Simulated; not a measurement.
# A failed many-body run on SiO2 (P6_422)

A first try at the G0W0 gap of SiO2 (P6_422), what the program said, and an input that works.

Main program and level: unnamed code; G0W0 on LDA, plane waves, PAW; PAW set soft_1.

### Step 1. The starting structure

It takes space group P6_422 (No. 181, hexagonal). The conventional cell has a = 5.061 Å, b = 5.061 Å, c = 5.541 Å, α = 90.00°, β = 90.00°, γ = 120.00°. Si has 4 O at 1.61 Å nearest. O has 2 Si at 1.61 Å nearest. Farther neighbours and most contacts between anions are not listed.

Coordinates:

```cif
data_structure
_symmetry_space_group_name_H-M 'P6_422'
_symmetry_Int_Tables_number 181
_cell_length_a 5.0605
_cell_length_b 5.0605
_cell_length_c 5.5414
_cell_angle_alpha 90.000
_cell_angle_beta 90.000
_cell_angle_gamma 120.000
_cell_volume 122.90
loop_
_atom_site_label
_atom_site_type_symbol
_atom_site_symmetry_multiplicity
_atom_site_Wyckoff_symbol
_atom_site_fract_x
_atom_site_fract_y
_atom_site_fract_z
_atom_site_occupancy
Si1 Si 3 c 0.00000 0.50000 0.33333 1
O1 O 6 j 0.58279 0.79139 0.83333 1
```

The cell and positions are those that the Materials Project relaxed with its own functionals (PBE, PBE+U or r2SCAN), kept fixed.

### Step 2. First try

Contents of input.yaml:

```yaml
crystal:
  lattice:
    - [5.0605222284, 0.0, 0.0]
    - [-2.5302611142, 4.3825408062, 0.0]
    - [0.0, 0.0, 5.54135331]
  atoms:
    - { symbol: Si, position: [0.0, 0.5, 0.33333333] }
    - { symbol: Si, position: [0.5, 0.5, 0.66666667] }
    - { symbol: Si, position: [0.5, 0.0, 0.0] }
    - { symbol: O, position: [0.58278926, 0.79139463, 0.83333333] }
    - { symbol: O, position: [0.79139463, 0.58278926, 0.5] }
    - { symbol: O, position: [0.79139463, 0.20860537, 0.16666667] }
    - { symbol: O, position: [0.41721074, 0.20860537, 0.83333333] }
    - { symbol: O, position: [0.20860537, 0.41721074, 0.5] }
    - { symbol: O, position: [0.20860537, 0.79139463, 0.16666667] }
kpoints:
  mp_grid: { grid: [1, 1, 1] }
hamiltonian:
  xc: lda
  pseudopotentials: { kind: paw, paw: { folder: soft_1 }, xc_functional: pbe }
scf:
  occupations: { method: fixed }
gw:
  n_empty_bands: 129
  ecut_chi: 60
  qp_bands: [v3, c3]
  qp_kpoints: band_edges
  screening: { model: contour_deformation }
```

Command:

```
$ dft run input.yaml --threads 2 --pin off --max-ram 92160MiB --backend cuda --events-out ev --progress --plain --runs-dir out --devices 1 --max-vram 13GiB
```

Numbers of over 12 decimals in the logs are rounded to 6 here.

Log:

```text
GPUs: using 1 of 1 available (devices: 1).
Engine: dft, x86_64-unknown-linux-gnu
Pseudopotentials: kind: paw
Pseudopotential: Si, paw, valence charge 4, recommended cutoff 420 eV (normal), soft_1/Si.paw
Pseudopotential: O, paw, valence charge 6, recommended cutoff 420 eV (normal), soft_1/O.paw
Functional definition: SPW92
  exchange = slater_x
  correlation = pw_c
device memory: the entry about to start is reckoned to put 0.7 GiB on a device that reports 40.1 GiB free (of which the cap on the GPU budget leaves the run 13.0 GiB)
GPU FFT provider: cuFFT
GPU libraries: cuBLAS 13.8.2, cuFFT 12.4.0, cuSOLVER 12.3.4
Crystal: 9 atoms, lattice volume = 122.896 Å³
Basis set: ecut = 420 eV, 2449 PW (Γ)
Bands: 33, of which v1, the nominal top of the filled ones, is band 24 counted from 1 (23 counted from 0)
Symmetry: 12 space group operations
Space group: P6422 (ITA 181), of the structure as read, at distance tolerance 5.0e-5 Å
k-points: 1
Non-local potential: Si, projectors of the file, l = 0: 2, l = 1: 2, l = 2: 1
Non-local potential: O, projectors of the file, l = 0: 2, l = 1: 2, l = 2: 1
PAW form: soft (Blöchl's): semilocal exchange-correlation on the pseudo side does not see the compensation charge
PAW frozen core: Si, regenerated for the run's functional, and the local potential with it (the file was generated under x = pbe(κ = 0.804, μ = 0.219515), c = pbe(β = 0.066725))
PAW frozen core: O, regenerated for the run's functional, and the local potential with it (the file was generated under x = pbe(κ = 0.804, μ = 0.219515), c = pbe(β = 0.066725))
PAW one-centre angular grid: Si, 110 points (default); XC on 64 Gauss nodes
PAW one-centre angular grid: O, 110 points (default); XC on 64 Gauss nodes
Initial density: superposition of atomic densities (chi_scale 0.1, normalization cell, long waves kept (reshape's long-wave potential 0.02 eV rms))
Initial wavefunctions: pseudopotential atomic-orbital guess
GPU buffer pool allocated for 51840 grid points (all kernels)
GPU transforms: local potential and band sums: pruned to the plane-wave sphere, on 36×36×40
Functional: x = slater, c = lda
SCF iter   1: F=—  HF=-5172.376887 eV  |F-HF|=—  |Δ(HF+E_count)|=         —  Δρ=1.25e-1  dr2=1.74e1  ethr=3.10e-3  ⟨swp⟩=5.0  Hψ=154  notcnv=0  defer=4
preconditioner: auto → Resta (q_TF=auto, 2.333 Å⁻¹)  ε∞=2.7  [insulator: Δε(μ)=7.283 eV  Ē_g=17.854 eV  n_scr=22 (ndim 8)  ℏωp=23.2 eV  f_vac=0.010  ε∞_Penn≈2.7]
SCF iter   2: F=—  HF=-5167.379719 eV  |F-HF|=—  |Δ(HF+E_count)|=    5.00e0  Δρ=4.28e-2  dr2=9.05e-1  ethr=3.10e-3  ⟨swp⟩=4.0  Hψ=91  notcnv=0  defer=4
SCF iter   3: F=—  HF=-5167.180400 eV  |F-HF|=—  |Δ(HF+E_count)|=   1.99e-1  Δρ=2.03e-2  dr2=2.89e-1  ethr=1.88e-3  ⟨swp⟩=2.0  Hψ=32  notcnv=0  defer=6
SCF iter   4: F=—  HF=-5167.115703 eV  |F-HF|=—  |Δ(HF+E_count)|=   6.47e-2  Δρ=1.54e-3  dr2=2.45e-3  ethr=6.02e-4  ⟨swp⟩=3.0  Hψ=56  notcnv=0  defer=6
SCF iter   5: F=—  HF=-5167.117138 eV  |F-HF|=—  |Δ(HF+E_count)|=   1.43e-3  Δρ=3.08e-4  dr2=1.48e-4  ethr=5.10e-6  ⟨swp⟩=2.0  Hψ=72  notcnv=0  defer=5
SCF iter   6: F=—  HF=-5167.117144 eV  |F-HF|=—  |Δ(HF+E_count)|=   6.80e-6  Δρ=7.53e-5  dr2=7.31e-6  ethr=3.08e-7  ⟨swp⟩=2.0  Hψ=44  notcnv=0  defer=3
SCF iter   7: F=—  HF=-5167.117148 eV  |F-HF|=—  |Δ(HF+E_count)|=   3.80e-6  Δρ=1.18e-5  dr2=1.50e-7  ethr=1.52e-8  ⟨swp⟩=2.0  Hψ=51  notcnv=0  defer=3
SCF iter   8: F=-5167.117148 eV  HF=-5167.117148 eV  |F-HF|=3.26e-9  |Δ(HF+E_count)|=   1.42e-7  Δρ=1.92e-6  dr2=3.98e-9  ethr=2.08e-10  ⟨swp⟩=15.0  Hψ=187  notcnv=0
SCF 1 converged in 8 iterations: F = -5167.117148 eV  dr2 = 3.98e-9
[...]
device memory: the entry about to start is reckoned to put 0.9 GiB on a device that reports 40.1 GiB free (of which the cap on the GPU budget leaves the run 13.0 GiB)
NSCF: frozen V_eff on 1 k-points
[...]
device memory: the entry about to start is reckoned to put 1.3 GiB on a device that reports 39.2 GiB free (of which the cap on the GPU budget leaves the run 13.0 GiB)
NSCF: frozen V_eff on 1 k-points
G₀W₀ screening: q 1/1
G₀W₀ self-energy: k 1/1
device memory: the entry about to start is reckoned to put 0.5 GiB on a device that reports 39.0 GiB free (of which the cap on the GPU budget leaves the run 13.0 GiB)
NSCF: frozen V_eff on 1 k-points
device memory: the entry about to start is reckoned to put 0.5 GiB on a device that reports 39.4 GiB free (of which the cap on the GPU budget leaves the run 13.0 GiB)
NSCF: frozen V_eff on 1 k-points
device memory: the entry about to start is reckoned to put 0.5 GiB on a device that reports 39.0 GiB free (of which the cap on the GPU budget leaves the run 13.0 GiB)
NSCF: frozen V_eff on 1 k-points
device memory: the entry about to start is reckoned to put 0.5 GiB on a device that reports 39.1 GiB free (of which the cap on the GPU budget leaves the run 13.0 GiB)
NSCF: frozen V_eff on 1 k-points
device memory: the entry about to start is reckoned to put 0.5 GiB on a device that reports 39.2 GiB free (of which the cap on the GPU budget leaves the run 13.0 GiB)
NSCF: frozen V_eff on 1 k-points
SCF converged after 8 iterations
Free energy (F): -5167.117148 eV
Harris-Foulkes:  -5167.117148 eV  (|F-HF|=3.26e-9)
Internal energy: -5167.117148 eV  (E = F + TS)
E sigma→0 (E₀):  -5167.117148 eV
Fermi energy:    1.349463 eV
--- Per-component energies (eV) ---
  E_band       = -255.624577
  E_kinetic    = 1161.169019
  E_local      = -3161.615228  (includes V_loc(G=0)·N_el)
  E_nonlocal   = 397.047778
  E_hartree    = 1160.437972
  E_xc         = -591.135055
  E_vxc        = -688.594748  (∫ρ·V_xc dr)
  E_paw        = -2375.094336  (= ΣΔE_a)
  E_vpaw       = -284.513579  (= ΣTr[D̂ρ^β])
  E_aug_tail   = 0.005170  (compensation charges beyond the density's cutoff)
  E_ewald      = -1758.766989
  E_core_change = 0.834521  (= ΣΔE_core)
  E_smearing   = -0.000000  (= −TS)
  E_closure    = 0.000000  (closes the sum)
  Σ components = -5167.117148   (vs F -5167.117148, Δ=0.00e0)
--- Band table (eV) ---
  k-point 0: bands = [... 20 lower, 0.5424, 1.0593, 1.0593, 1.3495, 6.9591, 10.2069, 10.2069, 10.4590, ... 5 higher]
--- G₀W₀: contour deformation, 5 samples at zero and on the imaginary axis and 1 off it, 1 q-point, 129 empty bands' worth ---
  eigenvalues of the whole cell's RPA ε∞ on this k-mesh (on a slab, of 1 + 4πα/V) = 2.6013, 2.7414, 2.7414; static W/v taken at q = 0 is 0.370007
  gw.qp_kpoints: band_edges: 1 of 1 stored k-point solved, in 1 pass; an edge of the gap read off the rows below is read off those points alone
    ik  band        ε_KS         Σx   Σc(E_QP)       V_xc       Z   E_QP_lin       E_QP  E_QP is
     0    22      1.0593   -26.3822     4.9520   -20.1674  0.7895    -0.2227    -0.2035  root
     0    23      1.0593   -26.3822     4.9520   -20.1674  0.7895    -0.2227    -0.2035  root
     0    24      1.3495   -27.2147     5.0494   -20.9309  0.7883     0.0969     0.1151  root
     0    25      6.9591    -6.2020    -4.0066   -11.5064  0.8377     8.2741     8.2568  root
     0    26     10.2069    -6.5604    -4.1760   -12.5760  0.8265    12.0877    12.0465  root
     0    27     10.2069    -6.5604    -4.1760   -12.5760  0.8265    12.0877    12.0465  root
```

Wall time 4.7 s (1 × NVIDIA H100 80GB HBM3 (shared by 6 runs) with 2 threads of AMD EPYC 7R13 (Zen 3), shared host); peak memory 1 GiB.

In the SCF lines HF is the Harris–Foulkes energy and dr2 the Hartree energy of the density residual, in eV; the loop may stop once dr2 is under the threshold and the program's other checks hold. Hψ counts applications of the Hamiltonian.

**Diagnosis.**

The run ended normally, though the input holds a fault or crude settings.

The fault: one k-point. One point can't sample the density or the screening of a small cell, and the band edges may lie elsewhere in the zone.

It printed a gap of 8.14 eV, which is an artefact of the settings.

### Step 3. A better input

Now the one-shot GW correction: screening in the RPA, then the self-energy of the levels asked for. This step takes PAW set soft_1 files.

input.yaml, as its differences from that of step 2:

```diff
@@ -16,3 +16,3 @@
 kpoints:
-  mp_grid: { grid: [1, 1, 1] }
+  mp_grid: { grid: [6, 6, 2] }
 hamiltonian:
@@ -23,4 +23,4 @@
 gw:
-  n_empty_bands: 129
-  ecut_chi: 60
+  n_empty_bands: 98
+  ecut_chi: 50
   qp_bands: [v3, c3]
```

Log:

```text
GPUs: using 1 of 1 available (devices: 1).
[...]
GPU FFT provider: cuFFT
GPU libraries: cuBLAS 13.8.2, cuFFT 12.4.0, cuSOLVER 12.3.4
Crystal: 9 atoms, lattice volume = 122.896 Å³
Basis set: ecut = 420 eV, 2449 PW (Γ)
Bands: 33, of which v1, the nominal top of the filled ones, is band 24 counted from 1 (23 counted from 0)
Symmetry: 12 space group operations
[...]
k-points: 14 of 72
[...]
GPU buffer pool allocated for 51840 grid points (all kernels)
[...]
SCF iter   1: F=—  HF=-5173.072010 eV  |F-HF|=—  |Δ(HF+E_count)|=         —  Δρ=1.23e-1  dr2=1.67e1  ethr=3.10e-3  ⟨swp⟩=5.0  Hψ=2001  notcnv=0  defer=75
[...]
SCF iter   7: F=-5168.068370 eV  HF=-5168.068370 eV  |F-HF|=4.06e-8  |Δ(HF+E_count)|=   1.99e-6  Δρ=7.69e-6  dr2=5.81e-8  ethr=2.08e-10  ⟨swp⟩=13.1  Hψ=2981  notcnv=0
SCF 1 converged in 7 iterations: F = -5168.068370 eV  dr2 = 5.81e-8
[...]
0    22      1.0192   -25.9228     4.3717   -20.1869  0.8150    -0.3615    -0.3450  root
     0    23      1.0192   -25.9228     4.3717   -20.1869  0.8150    -0.3615    -0.3450  root
     0    24      1.3022   -26.6512     4.4243   -20.9312  0.8154    -0.0079     0.0065  root
     0    25      6.9493    -6.7492    -3.2128   -11.4974  0.8747     8.4977     8.4847  root
     0    26     10.2068    -6.9438    -3.4393   -12.5611  0.8608    12.4175    12.3848  root
     0    27     10.2068    -6.9438    -3.4393   -12.5611  0.8608    12.4175    12.3848  root
     1    22      1.2047   -26.7196     4.4729   -20.9085  0.8141    -0.1491    -0.1334  root
     1    23      1.4920   -26.8349     4.4445   -21.1034  0.8155     0.1910     0.2051  root
[...]
12    24      1.4339   -26.8086     4.4506   -21.0670  0.8154     0.1287     0.1429  root
    12    25      9.7330    -7.2554    -3.3132   -12.5310  0.8618    11.7219    11.6955  root
    12    26      9.7330    -7.2554    -3.3132   -12.5310  0.8618    11.7219    11.6955  root
    12    27     10.3133    -8.0979    -3.3526   -13.5678  0.8571    12.4627    12.4306  root
[key lines of the parts left out:]
SCF converged after 7 iterations
Free energy (F): -5168.068370 eV
Fermi energy:    1.494444 eV
```

It took 11 s on 1 × NVIDIA H100 80GB HBM3 (shared by 6 runs) with 2 threads; peak memory 1.1 GiB.

This step gave:

```
bands summed                                 : 122
RPA ε∞ on this mesh (eigenvalues)            : 2.314, 2.314, 2.334
plane waves in the screening matrix          : 85
q-points in the mesh                         : 72
G0W0 gap on the mesh                         : 8.270 eV
k of the valence top                         : 0, -0.5, 0
k of the conduction bottom                   : 0, 0, 0
starting gap on the mesh                     : 5.455 eV
Z at the valence top                         : 0.8155
Z at the conduction bottom                   : 0.8747
least direct G0W0 gap on the computed points : 8.478 eV
```

The gap on the mesh goes from 5.45 eV to 8.27 eV, a correction of +2.81 eV. Between the two edge states, bare exchange in place of the xc potential would open the gap by 10.48 eV, and correlation takes back 7.66 eV.

### Step 4. Results

```json
{
 "first try": "converged after 4.7 s",
 "better run": "G0W0 gap on the mesh 8.27 eV (6×6×2 mesh, 98 empty bands, screening to 50 eV, PAW set soft_1 files)"
}
```

**Reading.** The second run differs in: mesh, empty bands and screening cutoff (eV). Bands and cutoff are finite, so the gap is not at the basis limit. The miss can reach some tenths of an eV and take either sign; the mesh is an error of its own. The 6×6×2 mesh is coarse for this cell (its supercell is 11 Å along the shortest edge). The RPA ε∞ on it, from the LDA start, is 2.31 and 2.33; such meshes misread the long-range screening, most where the gap is narrow.

[Paths, hosts, dates, memory and timing lines, banners, echoed tables and standing remarks are left out of the program output.]

[Logs are printed without paths, hosts, clocks, repeated set-up lines and the standing remarks that a program may print on its own settings, such as how far it seeks lower states.]

[Runs of the session that timed out or met a known fault of the program may be left out.]

[Cells called generated may have been cut or substituted from an entry of the Crystallography Open Database or the Materials Project.]

[Hosts, paths, dates, database ids (printed as entryN), source tags and the programs' standing remarks are cut or masked in the printed files.]
